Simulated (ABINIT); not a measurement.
# A GW chain in ABINIT: MgO (P6_3/mmc), part 2 of 3

How does a plane-wave GW calculation on MgO (P6_3/mmc) run from the first input to the gap?

ABINIT 10.8.3; LDA and many-body steps on it, plane waves. Known limits of the many-body steps: not at the basis limit; coarse k mesh.

So far. Step 2 (Ground state): The gap is direct, at Γ.

**3. Bands along the symmetry lines**

Level of this step: DFT, LDA, plane waves, norm-conserving pseudopotentials (ABINIT).

The cheap functional maps the bands first; the places of the edges decide which points the dearer methods must see.

Input file run.abi:

```
acell 3*1.0 Angstrom
rprim 
  3.486377862706 0.000000000024 0.000000000000
  -1.743188931373 3.019291796283 0.000000000000
  0.000000000000 0.000000000000 4.178041220000
ntypat 2
znucl 12 8
natom 4
typat 1 1 2 2
xred 
  0.666666666667 0.333333333333 0.750000000000
  0.333333333333 0.666666666667 0.250000000000
  0.666666666667 0.333333333333 0.250000000000
  0.333333333333 0.666666666667 0.750000000000
pp_dirpath "pseudos"
pseudos "Mg.upf, O.upf"
ecut 38
iscf -2
irdden 1
kptopt 0
nkpt 75
kpt 
  0.00000000 0.00000000 0.00000000
  0.06250000 0.00000000 0.00000000
  0.12500000 0.00000000 0.00000000
  0.18750000 0.00000000 0.00000000
  0.25000000 0.00000000 0.00000000
  0.31250000 0.00000000 0.00000000
  0.37500000 0.00000000 0.00000000
  0.43750000 0.00000000 0.00000000
  0.50000000 0.00000000 0.00000000
  0.47916667 0.04166667 0.00000000
  0.45833333 0.08333333 0.00000000
  0.43750000 0.12500000 0.00000000
  0.41666666 0.16666666 0.00000000
  0.39583333 0.20833333 0.00000000
  0.37500000 0.25000000 0.00000000
  0.35416666 0.29166666 0.00000000
  0.33333333 0.33333333 0.00000000
  0.29166666 0.29166666 0.00000000
  0.25000000 0.25000000 0.00000000
  0.20833333 0.20833333 0.00000000
  0.16666666 0.16666666 0.00000000
  0.12500000 0.12500000 0.00000000
  0.08333333 0.08333333 0.00000000
  0.04166667 0.04166667 0.00000000
  0.00000000 0.00000000 0.00000000
  0.00000000 0.00000000 0.06250000
  0.00000000 0.00000000 0.12500000
  0.00000000 0.00000000 0.18750000
  0.00000000 0.00000000 0.25000000
  0.00000000 0.00000000 0.31250000
  0.00000000 0.00000000 0.37500000
  0.00000000 0.00000000 0.43750000
  0.00000000 0.00000000 0.50000000
  0.06250000 0.00000000 0.50000000
  0.12500000 0.00000000 0.50000000
  0.18750000 0.00000000 0.50000000
  0.25000000 0.00000000 0.50000000
  0.31250000 0.00000000 0.50000000
  0.37500000 0.00000000 0.50000000
  0.43750000 0.00000000 0.50000000
  0.50000000 0.00000000 0.50000000
  0.47916667 0.04166667 0.50000000
  0.45833333 0.08333333 0.50000000
  0.43750000 0.12500000 0.50000000
  0.41666666 0.16666666 0.50000000
  0.39583333 0.20833333 0.50000000
  0.37500000 0.25000000 0.50000000
  0.35416666 0.29166666 0.50000000
  0.33333333 0.33333333 0.50000000
  0.29166666 0.29166666 0.50000000
  0.25000000 0.25000000 0.50000000
  0.20833333 0.20833333 0.50000000
  0.16666666 0.16666666 0.50000000
  0.12500000 0.12500000 0.50000000
  0.08333333 0.08333333 0.50000000
  0.04166667 0.04166667 0.50000000
  0.00000000 0.00000000 0.50000000
  0.50000000 0.00000000 0.50000000
  0.50000000 0.00000000 0.43750000
  0.50000000 0.00000000 0.37500000
  0.50000000 0.00000000 0.31250000
  0.50000000 0.00000000 0.25000000
  0.50000000 0.00000000 0.18750000
  0.50000000 0.00000000 0.12500000
  0.50000000 0.00000000 0.06250000
  0.50000000 -0.00000000 0.00000000
  0.33333333 0.33333333 0.50000000
  0.33333333 0.33333333 0.43750000
  0.33333333 0.33333333 0.37500000
  0.33333333 0.33333333 0.31250000
  0.33333333 0.33333333 0.25000000
  0.33333333 0.33333333 0.18750000
  0.33333333 0.33333333 0.12500000
  0.33333333 0.33333333 0.06250000
  0.33333333 0.33333333 0.00000000
istwfk *1
nband 23
nbdbuf 2
tolwfr 1e-08
nstep 40
prtwf 0
prtvol 0
indata_prefix "in"
outdata_prefix "out"
tmpdata_prefix "tmp"
```

On the command line:

```console
$ OMP_NUM_THREADS=1 mpirun -n 4 abinit run.abi > log
```

Numbers of over 12 decimals in the logs are rounded to 6 here.

Log:

```text
.Version 10.8.3 of ABINIT. v10.8.2 released Aug 2026.

 Symmetries : space group P6_3/m m c (#194); Bravais hP (primitive hexag.)
[... echo of the input left out ...]
== DATASET  1 ==================================================================
-   mpi_nproc: 4, omp_nthreads: 1 (-1 if OMP is not activated)

--- !DatasetInfo
iteration_state: {dtset: 1, }
dimensions: {natom: 4, nkpt: 75, mband: 23, nsppol: 1, nspinor: 1, nspden: 1, mpw: 3346, }
cutoff_energies: {ecut:  38.0, pawecutdg:  -1.0, }
electrons: {nelect:   3.20000000E+01, charge:   0.00000000E+00, occopt:   1.00000000E+00, tsmear:   1.00000000E-02, }

 Real(R)+Recip(G) space primitive vectors, cartesian coordinates (Bohr,Bohr^-1):
 R(1)=  6.5882993  0.0000000  0.0000000  G(1)=  0.1517842  0.0876327  0.0000000
 R(2)= -3.2941497  5.7056346  0.0000000  G(2)=  0.0000000  0.1752653  0.0000000
 R(3)=  0.0000000  0.0000000  7.8953536  G(3)=  0.0000000  0.0000000  0.1266568
 Unit cell volume ucvol=  2.9678973E+02 bohr^3
 Angles (23,13,12)=  9.00000000E+01  9.00000000E+01  1.20000000E+02 degrees

 getcut: wavevector=  0.0000  0.0000  0.0000  ngfft=  40  40  45
         ecut(hartree)=     38.000   => boxcut(ratio)=   2.00828

--- Pseudopotential description ------------------------------------------------
- Mg Generated using ONCVPSP code by D. R. Hamann
- 12.00000  10.00000  180309                  znucl, zion, pspdat
12 -1012 1 -1 1510                            pspcod,pspxc,lmax,lloc,mmax
     nproj     2     2     0
  pspatm : epsatm=    9.23542517
         --- l  ekb(1:nproj) -->
             0    2.239033   -0.828749
             1   -6.545315   -2.523783
 pspatm: atomic psp has been read  and splines computed

- O Generated using ONCVPSP code by D. R. Hamann
-  8.00000   6.00000  201201                  znucl, zion, pspdat
12 -1012 2 -1 926                             pspcod,pspxc,lmax,lloc,mmax
     nproj     2     2     1
  pspatm : epsatm=    6.27558587
         --- l  ekb(1:nproj) -->
             0    6.026028    0.816167
[...]
2   -1.033686
 pspatm: atomic psp has been read  and splines computed

--------------------------------------------------------------------------------

================================================================================
 prteigrs : about to open file out_EIG
 Non-SCF case, kpt    1 (  0.00000  0.00000  0.00000), residuals and eigenvalues=
  2.67E-09  2.63E-09  2.01E-09  2.57E-09  8.29E-09  3.53E-09  6.70E-09  5.59E-09
  8.53E-09  6.82E-09  2.43E-09  1.40E-09  2.44E-09  3.65E-09  5.98E-09  4.47E-09
  4.26E-09  5.24E-09  9.12E-09  3.67E-09  5.46E-09  1.48E-05  4.55E-05
 -2.5197E+00 -2.5192E+00 -1.3246E+00 -1.3239E+00 -1.3239E+00 -1.3228E+00
 -1.3228E+00 -1.3217E+00 -5.0254E-01 -4.4847E-01 -2.7259E-02  4.3499E-02
  4.3499E-02  7.8007E-02  7.8007E-02  1.0731E-01  2.3102E-01  4.4784E-01
[...]
4.9902E-01  4.9902E-01  6.0155E-01  6.1778E-01  6.1778E-01
 Non-SCF case, kpt   75 (  0.33333  0.33333  0.00000), residuals and eigenvalues=
[...]
-1.3231E+00 -1.3229E+00 -4.6504E-01 -4.6504E-01 -2.7341E-02  2.6307E-02
  2.6307E-02  4.0203E-02  4.0203E-02  7.4633E-02  3.7030E-01  4.3417E-01
  4.9881E-01  4.9881E-01  5.9862E-01  6.2130E-01  6.2133E-01

--- !ResultsGS
iteration_state: {dtset: 1, }
comment   : Summary of ground state results
lattice_vectors:
- [  6.5882993,   0.0000000,   0.0000000, ]
- [ -3.2941497,   5.7056346,   0.0000000, ]
- [  0.0000000,   0.0000000,   7.8953536, ]
lattice_lengths: [   6.58830,    6.58830,    7.89535, ]
lattice_angles: [ 90.000,  90.000, 120.000, ] # degrees, (23, 13, 12)
lattice_volume:   2.9678973E+02
convergence: {deltae:  0.000E+00, res2:  0.000E+00, residm:  9.948E-09, diffor:  0.000E+00, }
etotal    :  -1.51822494E+02
entropy   :   0.00000000E+00
fermie    :   1.07305311E-01
cartesian_stress_tensor: null
pressure_GPa: null
xred      :
- [  6.6667E-01,   3.3333E-01,   7.5000E-01, Mg]
- [  3.3333E-01,   6.6667E-01,   2.5000E-01, Mg]
- [  6.6667E-01,   3.3333E-01,   2.5000E-01,  O]
- [  3.3333E-01,   6.6667E-01,   7.5000E-01,  O]
cartesian_forces: null
force_length_stats: {min: null, max: null, mean: null, }

 Integrated electronic density in atomic spheres:
 ------------------------------------------------
 Atom  Sphere_radius  Integrated_density
[...]
================================================================================

 ----iterations are completed or convergence reached----

 Mean square residual over all n,k,spin=   42.923E-10; max=  99.479E-10
 reduced coordinates (array xred) for    4 atoms
[...]
0.666666666667      0.333333333333      0.250000000000
       0.333333333333      0.666666666667      0.750000000000

 cartesian coordinates (angstrom) at end:
    1      1.743189     1.006431     3.133531
    2     -1.333e-11     2.012861     1.044510
    3      1.743189     1.006431     1.044510
    4     -1.333e-11     2.012861     3.133531
 length scales=  1.889726125908  1.889726125908  1.889726125908 bohr
              =  1.000000000000  1.000000000000  1.000000000000 angstroms
 prteigrs : about to open file out_EIG
 Eigenvalues (hartree) for nkpt=  75  k points:
 kpt#   1, nband= 23, wtk=  1.00000, kpt=  0.0000  0.0000  0.0000 (reduced coord)
[...]
kpt#   2, nband= 23, wtk=  1.00000, kpt=  0.0625  0.0000  0.0000 (reduced coord)
[...]
kpt#   3, nband= 23, wtk=  1.00000, kpt=  0.1250  0.0000  0.0000 (reduced coord)
[...]
kpt#  74, nband= 23, wtk=  1.00000, kpt=  0.3333  0.3333  0.0625 (reduced coord)
[...]
0.37086    0.43366    0.49902    0.49902    0.60155    0.61778    0.61778
 kpt#  75, nband= 23, wtk=  1.00000, kpt=  0.3333  0.3333  0.0000 (reduced coord)
  -2.51941   -2.51941   -1.32446   -1.32387   -1.32387   -1.32307   -1.32307   -1.32286
  -0.46504   -0.46504   -0.02734    0.02631    0.02631    0.04020    0.04020    0.07463
   0.37030    0.43417    0.49881    0.49881    0.59862    0.62130    0.62133

== END DATASET(S) ==============================================================
================================================================================

 -outvars: echo values of variables after computation  --------
            nband          23
             nkpt          75
          spgroup         194
 [... the other variables as echoed above ...]

 Calculation completed.
```

Run time: 23 s. Hardware: 4 MPI ranks of Arm Neoverse V1, shared host; peak memory 0.33 GiB.

Numbers from this step:

```
gap                        : 3.366 eV
k of the valence top       : 0, 0, 0
k of the conduction bottom : 0, 0, 0
least direct gap           : 3.366 eV
```

The gap is 3.366 eV, as in the run before at this level.

Electronic bands along the path, in eV, zero at the top of the highest filled band:

```tsv
point	band 13	band 14	band 15	band 16	band 17	band 18	band 19	band 20
Γ	-1.74	-0.80	-0.80	0.00	3.37	9.27	12.07	12.31
halfway	-2.09	-1.62	-0.61	-0.48	5.31	9.96	10.91	10.93
M	-2.35	-1.98	-1.31	-0.52	6.85	8.95	9.73	11.87
halfway	-2.24	-2.00	-1.43	-0.72	7.01	9.27	9.49	11.63
K	-2.20	-1.83	-1.83	-0.89	7.16	8.89	10.65	10.65
halfway	-2.38	-1.54	-0.69	-0.63	5.74	9.96	10.49	11.04
Γ	-1.74	-0.80	-0.80	0.00	3.37	9.27	12.07	12.31
halfway	-1.61	-0.99	-0.94	-0.94	4.44	8.29	12.19	12.19
A	-1.29	-1.29	-1.29	-1.29	6.36	6.36	12.67	12.67
halfway	-1.42	-1.42	-0.93	-0.93	6.84	6.84	12.00	12.00
L	-1.54	-1.54	-0.82	-0.82	7.18	7.18	11.78	11.78
halfway	-2.08	-2.08	-0.52	-0.52	7.56	7.56	11.31	11.31
H	-2.50	-2.50	-0.37	-0.37	8.01	8.01	10.72	10.72
halfway	-1.65	-1.65	-0.76	-0.76	7.01	7.01	11.85	11.85
A	-1.29	-1.29	-1.29	-1.29	6.36	6.36	12.67	12.67
jump to L	-1.54	-1.54	-0.82	-0.82	7.18	7.18	11.78	11.78
halfway	-2.13	-1.73	-0.85	-0.62	6.97	7.79	10.68	12.42
M	-2.35	-1.98	-1.31	-0.52	6.85	8.95	9.73	11.87
jump to H	-2.50	-2.50	-0.37	-0.37	8.01	8.01	10.72	10.72
halfway	-3.17	-1.43	-0.85	-0.85	7.39	8.65	10.71	10.71
K	-2.20	-1.83	-1.83	-0.89	7.16	8.89	10.65	10.65
```

The electronic bands as a text plot (rows in eV, shown from -8.0 to 9.4 only):

```
    9.0 |     +++++++++      ++                            +  +++
    8.3 |                      +             +           ++ ++
    7.6 |                       +         +++ ++++     ++   ++++
    6.8 |      ++++++++          +  ++++++        +++  +++++    +
    6.1 |    ++        +         +++                 ++
    5.4 |   +           +
    4.7 |  +             +     ++
    3.9 | +               +++ +
    3.2 |+                   +
    2.5 |
    1.8 |
    1.0 |
    0.3 |*
   -0.4 | *********    ********           *********    *******
   -1.1 |***  ********** *****************         ****** **  ***
   -1.8 |*************************     *****    ***    ***** *  *
   -2.6 |  ** ****** *****       ****       ****    ***  ****  **
   -3.3 |*********** ************    **      *   ***   **  ******
   -4.0 |           *                  ****** ***      ****
   -4.7 |
   -5.5 |
   -6.2 |
   -6.9 |
   -7.6 |
         Γ      M   K        Γ    A      L   H       A|L  M|H   K
```

**4. Empty states on the mesh, 3×3×4 mesh, 49 bands**

The sums over transitions need many empty states on a uniform mesh; this step solves for them.

Input file run.abi:

```
acell 3*1.0 Angstrom
rprim 
  3.486377862706 0.000000000024 0.000000000000
  -1.743188931373 3.019291796283 0.000000000000
  0.000000000000 0.000000000000 4.178041220000
ntypat 2
znucl 12 8
natom 4
typat 1 1 2 2
xred 
  0.666666666667 0.333333333333 0.750000000000
  0.333333333333 0.666666666667 0.250000000000
  0.666666666667 0.333333333333 0.250000000000
  0.333333333333 0.666666666667 0.750000000000
pp_dirpath "pseudos"
pseudos "Mg.upf, O.upf"
ecut 38
ngkpt 3 3 4
nshiftk 1
shiftk 0 0 0
kptopt 1
chksymbreak 0
iscf -2
irdden 1
istwfk *1
nband 49
nbdbuf 4
tolwfr 1e-09
nstep 60
prtvol 0
indata_prefix "in"
outdata_prefix "out"
tmpdata_prefix "tmp"
```

Log:

```text
.Version 10.8.3 of ABINIT. v10.8.2 released Aug 2026.

 Symmetries : space group P6_3/m m c (#194); Bravais hP (primitive hexag.)
[... echo of the input left out ...]
== DATASET  1 ==================================================================
-   mpi_nproc: 4, omp_nthreads: 1 (-1 if OMP is not activated)

--- !DatasetInfo
iteration_state: {dtset: 1, }
dimensions: {natom: 4, nkpt: 9, mband: 49, nsppol: 1, nspinor: 1, nspden: 1, mpw: 3333, }
cutoff_energies: {ecut:  38.0, pawecutdg:  -1.0, }
electrons: {nelect:   3.20000000E+01, charge:   0.00000000E+00, occopt:   1.00000000E+00, tsmear:   1.00000000E-02, }

 Real(R)+Recip(G) space primitive vectors, cartesian coordinates (Bohr,Bohr^-1):
 R(1)=  6.5882993  0.0000000  0.0000000  G(1)=  0.1517842  0.0876327  0.0000000
 R(2)= -3.2941497  5.7056346  0.0000000  G(2)=  0.0000000  0.1752653  0.0000000
 R(3)=  0.0000000  0.0000000  7.8953536  G(3)=  0.0000000  0.0000000  0.1266568
 Unit cell volume ucvol=  2.9678973E+02 bohr^3
 Angles (23,13,12)=  9.00000000E+01  9.00000000E+01  1.20000000E+02 degrees

 getcut: wavevector=  0.0000  0.0000  0.0000  ngfft=  40  40  45
         ecut(hartree)=     38.000   => boxcut(ratio)=   2.00828

--- Pseudopotential description ------------------------------------------------
- Mg Generated using ONCVPSP code by D. R. Hamann
- 12.00000  10.00000  180309                  znucl, zion, pspdat
12 -1012 1 -1 1510                            pspcod,pspxc,lmax,lloc,mmax
     nproj     2     2     0
  pspatm : epsatm=    9.23542517
         --- l  ekb(1:nproj) -->
             0    2.239033   -0.828749
             1   -6.545315   -2.523783
 pspatm: atomic psp has been read  and splines computed

- O Generated using ONCVPSP code by D. R. Hamann
-  8.00000   6.00000  201201                  znucl, zion, pspdat
12 -1012 2 -1 926                             pspcod,pspxc,lmax,lloc,mmax
     nproj     2     2     1
  pspatm : epsatm=    6.27558587
         --- l  ekb(1:nproj) -->
             0    6.026028    0.816167
[...]
2   -1.033686
 pspatm: atomic psp has been read  and splines computed

--------------------------------------------------------------------------------

================================================================================
 prteigrs : about to open file out_EIG
 Non-SCF case, kpt    1 (  0.00000  0.00000  0.00000), residuals and eigenvalues=
  6.52E-10  3.45E-10  6.67E-10  1.89E-10  3.43E-10  6.28E-10  8.54E-10  7.54E-11
  7.19E-11  7.38E-11  5.65E-11  6.16E-11  5.81E-10  1.32E-10  3.47E-10  6.83E-11
  2.52E-10  4.29E-10  1.30E-10  1.39E-10  2.01E-10  1.43E-10  5.11E-10  2.38E-10
[...]
2.74E-05
 -2.5197E+00 -2.5192E+00 -1.3246E+00 -1.3239E+00 -1.3239E+00 -1.3228E+00
 -1.3228E+00 -1.3217E+00 -5.0254E-01 -4.4847E-01 -2.7259E-02  4.3499E-02
  4.3499E-02  7.8007E-02  7.8007E-02  1.0731E-01  2.3102E-01  4.4784E-01
[...]
1.3288E+00  1.4621E+00  1.4621E+00  1.4768E+00  1.4801E+00  1.4801E+00
  1.6258E+00  1.6453E+00  1.6453E+00  1.6708E+00  1.6708E+00  1.6777E+00
  1.7177E+00
 prteigrs : prtvol=0 or 1, do not print more k-points.

--- !ResultsGS
iteration_state: {dtset: 1, }
comment   : Summary of ground state results
lattice_vectors:
- [  6.5882993,   0.0000000,   0.0000000, ]
- [ -3.2941497,   5.7056346,   0.0000000, ]
- [  0.0000000,   0.0000000,   7.8953536, ]
lattice_lengths: [   6.58830,    6.58830,    7.89535, ]
lattice_angles: [ 90.000,  90.000, 120.000, ] # degrees, (23, 13, 12)
lattice_volume:   2.9678973E+02
convergence: {deltae:  0.000E+00, res2:  0.000E+00, residm:  9.990E-10, diffor:  0.000E+00, }
etotal    :  -1.51822494E+02
entropy   :   0.00000000E+00
fermie    :   1.07305311E-01
cartesian_stress_tensor: null
pressure_GPa: null
xred      :
- [  6.6667E-01,   3.3333E-01,   7.5000E-01, Mg]
- [  3.3333E-01,   6.6667E-01,   2.5000E-01, Mg]
- [  6.6667E-01,   3.3333E-01,   2.5000E-01,  O]
- [  3.3333E-01,   6.6667E-01,   7.5000E-01,  O]
cartesian_forces: null
force_length_stats: {min: null, max: null, mean: null, }

 Integrated electronic density in atomic spheres:
 ------------------------------------------------
 Atom  Sphere_radius  Integrated_density
[...]
================================================================================

 ----iterations are completed or convergence reached----

 Mean square residual over all n,k,spin=   39.792E-11; max=  99.897E-11
 reduced coordinates (array xred) for    4 atoms
[...]
0.666666666667      0.333333333333      0.250000000000
       0.333333333333      0.666666666667      0.750000000000

 cartesian coordinates (angstrom) at end:
    1      1.743189     1.006431     3.133531
    2     -1.333e-11     2.012861     1.044510
    3      1.743189     1.006431     1.044510
    4     -1.333e-11     2.012861     3.133531
 length scales=  1.889726125908  1.889726125908  1.889726125908 bohr
              =  1.000000000000  1.000000000000  1.000000000000 angstroms
 prteigrs : about to open file out_EIG
 Eigenvalues (hartree) for nkpt=   9  k points:
 kpt#   1, nband= 49, wtk=  0.02778, kpt=  0.0000  0.0000  0.0000 (reduced coord)
[...]
1.02659    1.10891    1.12018    1.12018    1.32881    1.46208    1.46208    1.47682
   1.48008    1.48008    1.62583    1.64532    1.64532    1.67076    1.67076    1.67775
   1.71767
 prteigrs : prtvol=0 or 1, do not print more k-points.

== END DATASET(S) ==============================================================
================================================================================

 -outvars: echo values of variables after computation  --------
            nband          49
             nkpt           9
          spgroup         194
 [... the other variables as echoed above ...]

 Calculation completed.
```

It took 10 s on 4 MPI ranks; peak memory 0.27 GiB.

This step gave:

```yaml
gap: 3.366 eV
k_of_the_valence_top: 0, 0, 0
k_of_the_conduction_bottom: 0, 0, 0
least_direct_gap: 3.366 eV
k_points_computed: 9
lowest_point_of_the_top_converged_band_above_the_valence_top: 36.07 eV
```

On this mesh the gap is 3.366 eV.

(Continued in part 3 of 3.)

[Paths, hosts, dates, memory and timing lines, banners, echoed tables and standing remarks are left out of the program output.]

[Logs are printed without paths, hosts, clocks, repeated set-up lines and the standing remarks that a program may print on its own settings, such as how far it seeks lower states.]

[Runs of the session that timed out or met a known fault of the program may be left out.]

[Hosts, paths, dates, database ids (printed as entryN), source tags and the programs' standing remarks are cut or masked in the printed files.]

[G0W0 gaps are taken among the corrected bands and points alone; a level outside them can change the order at an edge.]

[Where the unnamed code stands beside ABINIT at settings called matched, ABINIT's density can come from a denser mesh and the files from another edition; pairs whose starting gaps differed by over 0.03 eV were left out, so agreement reads better than it is.]
